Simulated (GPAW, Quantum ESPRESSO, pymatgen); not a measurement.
## Te: relaxed cells against the measured structure

A determination of Te (Acta Crystallographica C 45 941 1989; from the Crystallography Open Database) has the symmetry P3_121 by its coordinates and, in the standard setting, a = 4.4560 Å, c = 5.9210 Å; the temperature isn't stated. Of 2 other database entries left by a screen for date, conditions and known doubts (one for each paper, copies merged, outliers from papers on other subjects dropped), 2 agree within 0.3 % on the edges; their volumes differ by -0.5 to +0.2 %. The database also has entries of this formula in C2/m, which weren't examined. The runs start from another database entry of the same phase, not among these (a = 4.4580 Å, c = 5.9250 Å). The calculations give a static lattice, without the thermal and zero-point expansion that the measured cell holds, so a cell somewhat smaller than measured can be the better one. How near does each level of theory come, and at what cost?

Method: plane-wave DFT, scalar-relativistic, without spin-orbit coupling; levels PBE, PBEsol, LDA, vdW-DF-cx, rVV10 and PBE-D3(BJ), program as each step says, in Quantum ESPRESSO 7.5.

**1. The structure**

The structure is trigonal, space group P3_121 (No. 152). Conventional cell: a = 4.458 Å, b = 4.458 Å, c = 5.925 Å, α = 90.00°, β = 90.00°, γ = 120.00°. Te has 2 Te at 2.79 Å nearest.

**2. PBE, the base run (Quantum ESPRESSO, GBRV 1.5 ultrasoft)**

PBE is the base level; it sets the cell against which the other runs are read. The cutoff is 544 eV.

The input, pw.in:

```
&control
  calculation = 'vc-relax'
  pseudo_dir = './'
  outdir = './tmp'
  disk_io = 'none'
  tstress = .true.
  tprnfor = .true.
  forc_conv_thr = 3.89e-04
  etot_conv_thr = 1.0e-4
  nstep = 60
/
&system
  ibrav = 0
  nat = 3
  ntyp = 1
  ecutwfc = 40
  ecutrho = 240
  occupations = 'smearing'
  smearing = 'fd'
  degauss = 0.00367
/
&electrons
  conv_thr = 1.5e-08
  mixing_beta = 0.4
  electron_maxstep = 120
/
&ions
/
&cell
  press_conv_thr = 0.15
/
ATOMIC_SPECIES
  Te 127.600 te_pbe_v1.uspp.F.UPF
CELL_PARAMETERS angstrom
  4.45800000 0.00000000 0.00000000
  -2.22900000 3.86074125 0.00000000
  0.00000000 0.00000000 5.92500000
ATOMIC_POSITIONS crystal
  Te 0.74500000 0.00000000 0.33333333
  Te 0.00000000 0.74500000 0.66666667
  Te 0.25500000 0.25500000 0.00000000
K_POINTS automatic
  9 9 6 0 0 0
```

Command:

```
> OMP_NUM_THREADS=1 mpirun -n 4 pw.x -nk 4 -in pw.in > pw.x.log
```

What it wrote:

```text
Program PWSCF v.7.5 starts

     This program is part of the open-source Quantum ESPRESSO suite
     for quantum simulation of materials; please cite
         "P. Giannozzi et al., J. Phys.:Condens. Matter 21 395502 (2009);
         "P. Giannozzi et al., J. Phys.:Condens. Matter 29 465901 (2017);
         "P. Giannozzi et al., J. Chem. Phys. 152 154105 (2020);
          URL
     in publications or presentations arising from this work. More details at

     Parallel version (MPI & OpenMP), running on       4 processor cores
     Number of MPI processes:                 4
     Threads/MPI process:                     1

     MPI processes distributed on     1 nodes
     51861 MiB available memory on the printing compute node when the environment starts

     Current dimensions of program PWSCF are:
     Max number of different atomic species (ntypx) = 10
     Max number of k-points (npk) =  40000
     Max angular momentum in pseudopotentials (lmaxx) =  4
     Message from routine setup:
     using ibrav=0 with symmetry is DISCOURAGED, use correct ibrav instead

     K-points division:     npool     =       4
     Subspace diagonalization in iterative solution of the eigenvalue problem:
     a serial algorithm will be used

     G-vector sticks info
     --------------------
     sticks:   dense  smooth     PW     G-vecs:    dense   smooth      PW
     Sum        1159     769    241                43165    23433    3805

     Using Slab Decomposition

     bravais-lattice index     =            0
     lattice parameter (alat)  =       8.4244  a.u.
     unit-cell volume          =     688.1700 (a.u.)^3
     number of atoms/cell      =            3
     number of atomic types    =            1
     number of electrons       =        18.00
     number of Kohn-Sham states=           13
     kinetic-energy cutoff     =      40.0000  Ry
     charge density cutoff     =     240.0000  Ry
     scf convergence threshold =      1.5E-08
     mixing beta               =       0.4000
     number of iterations used =            8  plain     mixing
     energy convergence thresh.=      1.0E-04
     force convergence thresh. =      3.9E-04
     press convergence thresh. =      1.5E-01
     Exchange-correlation= SLA  PW   PBE  PBE
                           (   1   4   3   4   0   0   0)
     nstep                     =           60

     celldm(1)=   8.424399  celldm(2)=   0.000000  celldm(3)=   0.000000
     celldm(4)=   0.000000  celldm(5)=   0.000000  celldm(6)=   0.000000

     crystal axes: (cart. coord. in units of alat)
               a(1) = (   1.000000   0.000000   0.000000 )
               a(2) = (  -0.500000   0.866025   0.000000 )
               a(3) = (   0.000000   0.000000   1.329071 )

     reciprocal axes: (cart. coord. in units 2 pi/alat)
               b(1) = (  1.000000  0.577350 -0.000000 )
               b(2) = (  0.000000  1.154701  0.000000 )
               b(3) = (  0.000000 -0.000000  0.752405 )

     PseudoPot. # 1 for Te read from file:
     ./te_pbe_v1.uspp.F.UPF
     Pseudo is Ultrasoft + core correction, Zval =  6.0
     Generated by new atomic code, or converted to UPF format
     Using radial grid of  891 points,  5 beta functions with:
                l(1) =   0
                l(2) =   0
                l(3) =   1
                l(4) =   1
                l(5) =   2
     Q(r) pseudized with  6 coefficients,  rinner =    1.800   1.800   1.800
                                                       1.800   1.800

     atomic species   valence    mass     pseudopotential
     Te                6.00   127.60000     Te( 1.00)

      6 Sym. Ops. (no inversion) found ( 4 have fractional translation)

   Cartesian axes

     site n.     atom                  positions (alat units)
         1        Te     tau(   1) = (   0.7450000   0.0000000   0.4430238  )
         2        Te     tau(   2) = (  -0.3725000   0.6451889   0.8860476  )
         3        Te     tau(   3) = (   0.1275000   0.2208365   0.0000000  )

     number of k points=    62  Fermi-Dirac smearing, width (Ry)=  0.0037
     [... k-point list left out ...]

     Dense  grid:    43165 G-vectors     FFT dimensions: (  45,  45,  60)

     Smooth grid:    23433 G-vectors     FFT dimensions: (  36,  36,  45)

     Estimated max dynamical RAM per process >      59.75 MB

     Estimated total dynamical RAM >     207.39 MB

     Initial potential from superposition of free atoms

     starting charge      17.9993, renormalised to      18.0000
     Starting wfcs are   12 randomized atomic wfcs +    1 random wfcs

     total cpu time spent up to now is        0.7 secs

     per-process dynamical memory:    37.8 Mb

     Self-consistent Calculation

     iteration #  1     ecut=    40.00 Ry     beta= 0.40
     Davidson diagonalization with overlap
     ethr =  1.00E-02,  avg # of iterations =  6.5

     Threshold (ethr) on eigenvalues was too large:
     Diagonalizing with lowered threshold

     Davidson diagonalization with overlap
     ethr =  9.48E-05,  avg # of iterations =  4.8

     total cpu time spent up to now is        3.0 secs

     total energy              =     -79.49004750 Ry
     estimated scf accuracy    <       0.01635639 Ry

     iteration #  2     ecut=    40.00 Ry     beta= 0.40
[...]
kinetic-energy cutoff     =      40.0000  Ry
     charge density cutoff     =     240.0000  Ry
     scf convergence threshold =      1.5E-10
     mixing beta               =       0.4000
     number of iterations used =            8  plain     mixing
     press convergence thresh. =      1.5E-01
     Exchange-correlation= SLA  PW   PBE  PBE
                           (   1   4   3   4   0   0   0)

     celldm(1)=   8.424399  celldm(2)=   0.000000  celldm(3)=   0.000000
     celldm(4)=   0.000000  celldm(5)=   0.000000  celldm(6)=   0.000000

     crystal axes: (cart. coord. in units of alat)
               a(1) = (   1.003659   0.000000   0.000000 )
               a(2) = (  -0.501829   0.869194  -0.000000 )
               a(3) = (  -0.000000  -0.000000   1.336307 )

     reciprocal axes: (cart. coord. in units 2 pi/alat)
               b(1) = (  0.996354  0.575246  0.000000 )
               b(2) = ( -0.000000  1.150491  0.000000 )
               b(3) = ( -0.000000 -0.000000  0.748331 )

     PseudoPot. # 1 for Te read from file:
     ./te_pbe_v1.uspp.F.UPF
     Pseudo is Ultrasoft + core correction, Zval =  6.0
     Generated by new atomic code, or converted to UPF format
     Using radial grid of  891 points,  5 beta functions with:
                l(1) =   0
                l(2) =   0
                l(3) =   1
                l(4) =   1
                l(5) =   2
     Q(r) pseudized with  6 coefficients,  rinner =    1.800   1.800   1.800
                                                       1.800   1.800

     atomic species   valence    mass     pseudopotential
     Te                6.00   127.60000     Te( 1.00)

      6 Sym. Ops. (no inversion) found ( 4 have fractional translation)

   Cartesian axes

     site n.     atom                  positions (alat units)
         1        Te     tau(   1) = (   0.7273221   0.0000000   0.4454357  )
         2        Te     tau(   2) = (  -0.3636611   0.6298794   0.8908715  )
         3        Te     tau(   3) = (   0.1381684   0.2393146   0.0000000  )

     number of k points=    62  Fermi-Dirac smearing, width (Ry)=  0.0037
     [... k-point list left out ...]

     Dense  grid:    43771 G-vectors     FFT dimensions: (  45,  45,  60)

     Smooth grid:    23757 G-vectors     FFT dimensions: (  36,  36,  45)

     Estimated max dynamical RAM per process >      60.76 MB

     Estimated total dynamical RAM >     211.00 MB

     Initial potential from superposition of free atoms

     starting charge      17.9993, renormalised to      18.0000
     Starting wfcs are   12 randomized atomic wfcs +    1 random wfcs

[...]
per-process dynamical memory:    43.7 Mb

     Self-consistent Calculation

[...]
c_bands:  1 eigenvalues not converged
     c_bands:  1 eigenvalues not converged
     c_bands:  1 eigenvalues not converged
     c_bands:  1 eigenvalues not converged
     c_bands:  1 eigenvalues not converged
     c_bands:  1 eigenvalues not converged
     c_bands:  1 eigenvalues not converged
     c_bands:  1 eigenvalues not converged
     c_bands:  1 eigenvalues not converged
     c_bands:  1 eigenvalues not converged
[...]
total energy              =     -79.49784653 Ry
[...]
iteration #  5     ecut=    40.00 Ry     beta= 0.40
     Davidson diagonalization with overlap
     ethr =  1.72E-08,  avg # of iterations =  4.2

     total cpu time spent up to now is      131.2 secs

     total energy              =     -79.49784862 Ry
     estimated scf accuracy    <       0.00000039 Ry

     iteration #  6     ecut=    40.00 Ry     beta= 0.40
     Davidson diagonalization with overlap
     ethr =  2.16E-09,  avg # of iterations =  3.5

     total cpu time spent up to now is      132.4 secs

     total energy              =     -79.49784876 Ry
     estimated scf accuracy    <       0.00000004 Ry

     iteration #  7     ecut=    40.00 Ry     beta= 0.40
     Davidson diagonalization with overlap
     ethr =  2.33E-10,  avg # of iterations =  2.1

     total cpu time spent up to now is      133.4 secs

     total energy              =     -79.49784876 Ry
     estimated scf accuracy    <       0.00000003 Ry

     iteration #  8     ecut=    40.00 Ry     beta= 0.40
     Davidson diagonalization with overlap
     ethr =  1.61E-10,  avg # of iterations =  2.0

     total cpu time spent up to now is      134.3 secs

     total energy              =     -79.49784877 Ry
     estimated scf accuracy    <          1.8E-09 Ry

     iteration #  9     ecut=    40.00 Ry     beta= 0.40
     Davidson diagonalization with overlap
     ethr =  9.97E-12,  avg # of iterations =  1.4

     total cpu time spent up to now is      135.1 secs

     End of self-consistent calculation
     [... eigenvalues left out ...]
     the Fermi energy is     5.9755 ev

!    total energy              =     -79.49784877 Ry
     estimated scf accuracy    <          6.3E-11 Ry
     smearing contrib. (-TS)   =      -0.00004693 Ry
     internal energy E=F+TS    =     -79.49780184 Ry

     The total energy is F=E-TS. E is the sum of the following terms:
     one-electron contribution =       9.98963389 Ry
     hartree contribution      =       3.16413731 Ry
     xc contribution           =     -43.17776525 Ry
     ewald contribution        =     -49.47380778 Ry

     convergence has been achieved in   9 iterations

     Forces acting on atoms (cartesian axes, Ry/au):

     atom    1 type  1   force =    -0.00007344   -0.00000000   -0.00000000
     atom    2 type  1   force =     0.00003672   -0.00006360   -0.00000000
     atom    3 type  1   force =     0.00003672    0.00006360    0.00000000

     Total force =     0.000127     Total SCF correction =     0.000009

     Computing stress (Cartesian axis) and pressure

          total   stress  (Ry/bohr**3)                   (kbar)     P=        0.09
   0.00000066   0.00000000   0.00000000            0.10        0.00        0.00
  -0.00000000   0.00000066   0.00000000           -0.00        0.10        0.00
   0.00000000   0.00000000   0.00000048            0.00        0.00        0.07

     Message from routine punch:
     Nothing written, as per user request (disk_io='none')

     [... timings left out ...]
=------------------------------------------------------------------------------=
   JOB DONE.
=------------------------------------------------------------------------------=
```

The job ended after 2.3 min (4 MPI ranks of Arm Neoverse V1, shared host; peak memory 0.36 GiB).

Relaxation path:

| step | energy less that of the first step (eV) | largest force (eV/Å) | volume (Å³) |
| --- | --- | --- | --- |
| 1 | 0.0000 | 0.7349 | 101.98 |
| 2 | -0.0545 | 0.4764 | 103.66 |
| 3 | -0.0879 | 0.2017 | 105.66 |
| 4 | -0.0927 | 0.0949 | 106.36 |
| 5 | -0.0942 | 0.0610 | 106.38 |
| 6 | -0.0959 | 0.0360 | 106.19 |
| 7 | -0.0985 | 0.0103 | 105.69 |
| 8 | -0.1009 | 0.0098 | 104.82 |
| 9 | -0.1019 | 0.0130 | 103.91 |
| 10 | -0.1020 | 0.0050 | 103.80 |
| 11 | -0.1021 | 0.0072 | 103.70 |
| 12 | -0.1021 | 0.0102 | 103.67 |
| 13 | -0.1021 | 0.0114 | 103.63 |
| 14 | -0.1022 | 0.0115 | 103.56 |
| 15 | -0.1023 | 0.0101 | 103.47 |
| 16 | -0.1024 | 0.0057 | 103.34 |
| 17 | -0.1024 | 0.0019 | 103.28 |
| 18 | -0.1024 | 0.0019 | 103.28 |

| conventional cell, symmetrised | before | after | change |
| --- | --- | --- | --- |
| a (Å) | 4.458 | 4.474 | +0.4 % |
| b (Å) | 4.458 | 4.474 | +0.4 % |
| c (Å) | 5.925 | 5.957 | +0.5 % |
| volume (Å³/atom) | 33.99 | 34.43 | +1.3 % |

The atoms that moved most (Å, as changes of fractional coordinates times the final cell):

| atom | dx | dy | dz | length |
| --- | --- | --- | --- | --- |
| Te2 | 0.045 | -0.079 | 0.000 | 0.091 |
| Te3 | 0.045 | 0.079 | 0.000 | 0.091 |
| Te1 | -0.091 | 0.000 | 0.000 | 0.091 |

Final coordinates:

```cif
data_structure
_symmetry_space_group_name_H-M 'P 1'
_symmetry_Int_Tables_number 1
_cell_length_a 4.4743
_cell_length_b 4.4743
_cell_length_c 5.9573
_cell_angle_alpha 90.000
_cell_angle_beta 90.000
_cell_angle_gamma 120.000
_cell_volume 103.28
loop_
_atom_site_label
_atom_site_type_symbol
_atom_site_fract_x
_atom_site_fract_y
_atom_site_fract_z
_atom_site_occupancy
Te1 Te 0.72467 0.00000 0.33333 1
Te2 Te 0.00000 0.72467 0.66667 1
Te3 Te 0.27533 0.27533 0.00000 1
```

Quantum ESPRESSO ends a cell relaxation with one calculation on a basis chosen anew, whose energy isn't comparable with those of the walk. The program keeps the symmetry of the start, so no distortion to lower symmetry was tested.

Conventional cell: a = 4.4743 Å (+0.41 %), c = 5.9573 Å (+0.61 %); volume 34.428 Å³ an atom.

PBE: volume error +1.4 %.

**3. PBEsol**

PBEsol weakens the gradient correction of PBE to suit densely packed solids, so it should fall between LDA and PBE.

pw.in: that of step 2 with these lines changed.

```diff
@@ -32,3 +32,3 @@
 ATOMIC_SPECIES
-  Te 127.600 te_pbe_v1.uspp.F.UPF
+  Te 127.600 te_pbesol_v1.uspp.F.UPF
 CELL_PARAMETERS angstrom
```

What it wrote:

```text
[banner, memory and clock lines left out]
Program PWSCF v.7.5 starts

          URL

     Message from routine setup:
     using ibrav=0 with symmetry is DISCOURAGED, use correct ibrav instead

     G-vector sticks info

     bravais-lattice index     =            0
     lattice parameter (alat)  =       8.4244  a.u.
     unit-cell volume          =     688.1700 (a.u.)^3
     number of atoms/cell      =            3
[...]
SCF correction compared to forces is large: reduce conv_thr to get better values

     Computing stress (Cartesian axis) and pressure

          total   stress  (Ry/bohr**3)                   (kbar)     P=       -0.02
[...]
-0.00000000  -0.00000007   0.00000000           -0.00       -0.01        0.00
   0.00000000   0.00000000  -0.00000036            0.00        0.00       -0.05

     Message from routine punch:
     Nothing written, as per user request (disk_io='none')

     [... timings left out ...]
[key lines of the parts left out:]
!    total energy              =     -79.30588250 Ry
the Fermi energy is     6.8378 ev
convergence has been achieved in   9 iterations
```

Run time: 2.4 min. Hardware: 4 MPI ranks; peak memory 0.35 GiB.

Conventional cell: a = 4.2991 Å (-3.52 %), c = 5.9415 Å (+0.35 %); volume 31.701 Å³ an atom.

PBEsol: volume error -6.6 %, against +1.4 % for PBE; the edges move by 3.92 % at most.

**4. LDA**

LDA binds too strongly as a rule, so it should give a small cell.

pw.in: that of step 3 with these lines changed.

```diff
@@ -32,3 +32,3 @@
 ATOMIC_SPECIES
-  Te 127.600 te_pbesol_v1.uspp.F.UPF
+  Te 127.600 te_lda_v1.uspp.F.UPF
 CELL_PARAMETERS angstrom
```

What it wrote:

```text
[banner, memory and clock lines left out]
Program PWSCF v.7.5 starts

          URL

     Message from routine setup:
     using ibrav=0 with symmetry is DISCOURAGED, use correct ibrav instead

     G-vector sticks info

     bravais-lattice index     =            0
     lattice parameter (alat)  =       8.4244  a.u.
     unit-cell volume          =     688.1700 (a.u.)^3
     number of atoms/cell      =            3
[...]
Total force =     0.000136     Total SCF correction =     0.000001

     Computing stress (Cartesian axis) and pressure

          total   stress  (Ry/bohr**3)                   (kbar)     P=        0.09
[...]
0.00000000   0.00000068   0.00000000            0.00        0.10        0.00
   0.00000000   0.00000000   0.00000042            0.00        0.00        0.06

     Message from routine punch:
     Nothing written, as per user request (disk_io='none')

     [... timings left out ...]
[key lines of the parts left out:]
!    total energy              =     -79.62492505 Ry
the Fermi energy is     6.9344 ev
convergence has been achieved in   9 iterations
```

The job ended after 2 min (4 MPI ranks; peak memory 0.35 GiB).

Conventional cell: a = 4.2646 Å (-4.30 %), c = 5.9117 Å (-0.16 %); volume 31.037 Å³ an atom.

LDA: volume error -8.6 %, against +1.4 % for PBE; the edges move by 4.69 % at most.

**5. vdW-DF-cx**

vdW-DF-cx is a nonlocal functional that holds dispersion in the density itself; it runs on the PBE potentials.

pw.in: that of step 4 with these lines changed.

```diff
@@ -20,2 +20,3 @@
   degauss = 0.00367
+  input_dft = 'vdw-df-cx'
 /
@@ -32,3 +33,3 @@
 ATOMIC_SPECIES
-  Te 127.600 te_lda_v1.uspp.F.UPF
+  Te 127.600 te_pbe_v1.uspp.F.UPF
 CELL_PARAMETERS angstrom
```

What it wrote:

```text
[banner, memory and clock lines left out]
Program PWSCF v.7.5 starts

          URL

     IMPORTANT: XC functional enforced from input :
     Exchange-correlation= VDW-DF-CX
                           (   1   4  27   0   1   0   0)
     Any further DFT definition will be discarded
     Please, verify this is what you really want

     Message from routine setup:
     using ibrav=0 with symmetry is DISCOURAGED, use correct ibrav instead

[...]
0.00000000   0.00000000  -0.00000008            0.00        0.00       -0.01

     Message from routine punch:
     Nothing written, as per user request (disk_io='none')

     [... timings left out ...]
Note: The following floating-point exceptions are signalling: IEEE_UNDERFLOW_FLAG
Note: The following floating-point exceptions are signalling: IEEE_UNDERFLOW_FLAG
Note: The following floating-point exceptions are signalling: IEEE_UNDERFLOW_FLAG
Note: The following floating-point exceptions are signalling: IEEE_UNDERFLOW_FLAG
[key lines of the parts left out:]
!    total energy              =     -79.43298236 Ry
the Fermi energy is     6.6868 ev
convergence has been achieved in   9 iterations
```

It took 3.1 min on 4 MPI ranks; peak memory 0.67 GiB; 12 min of CPU time.

Conventional cell: a = 4.3151 Å (-3.16 %), c = 5.9835 Å (+1.06 %); volume 32.162 Å³ an atom.

vdW-DF-cx: volume error -5.2 %, against +1.4 % for PBE; the edges move by 3.56 % at most.

[end of part 1 of 2]

[Logs are printed without paths, hosts, clocks, repeated set-up lines and the standing remarks that a program may print on its own settings, such as how far it seeks lower states.]

[Hosts, paths, dates, database ids (printed as entryN), source tags and the programs' standing remarks are cut or masked in the printed files.]

[Quantum ESPRESSO's closing line is left out.]
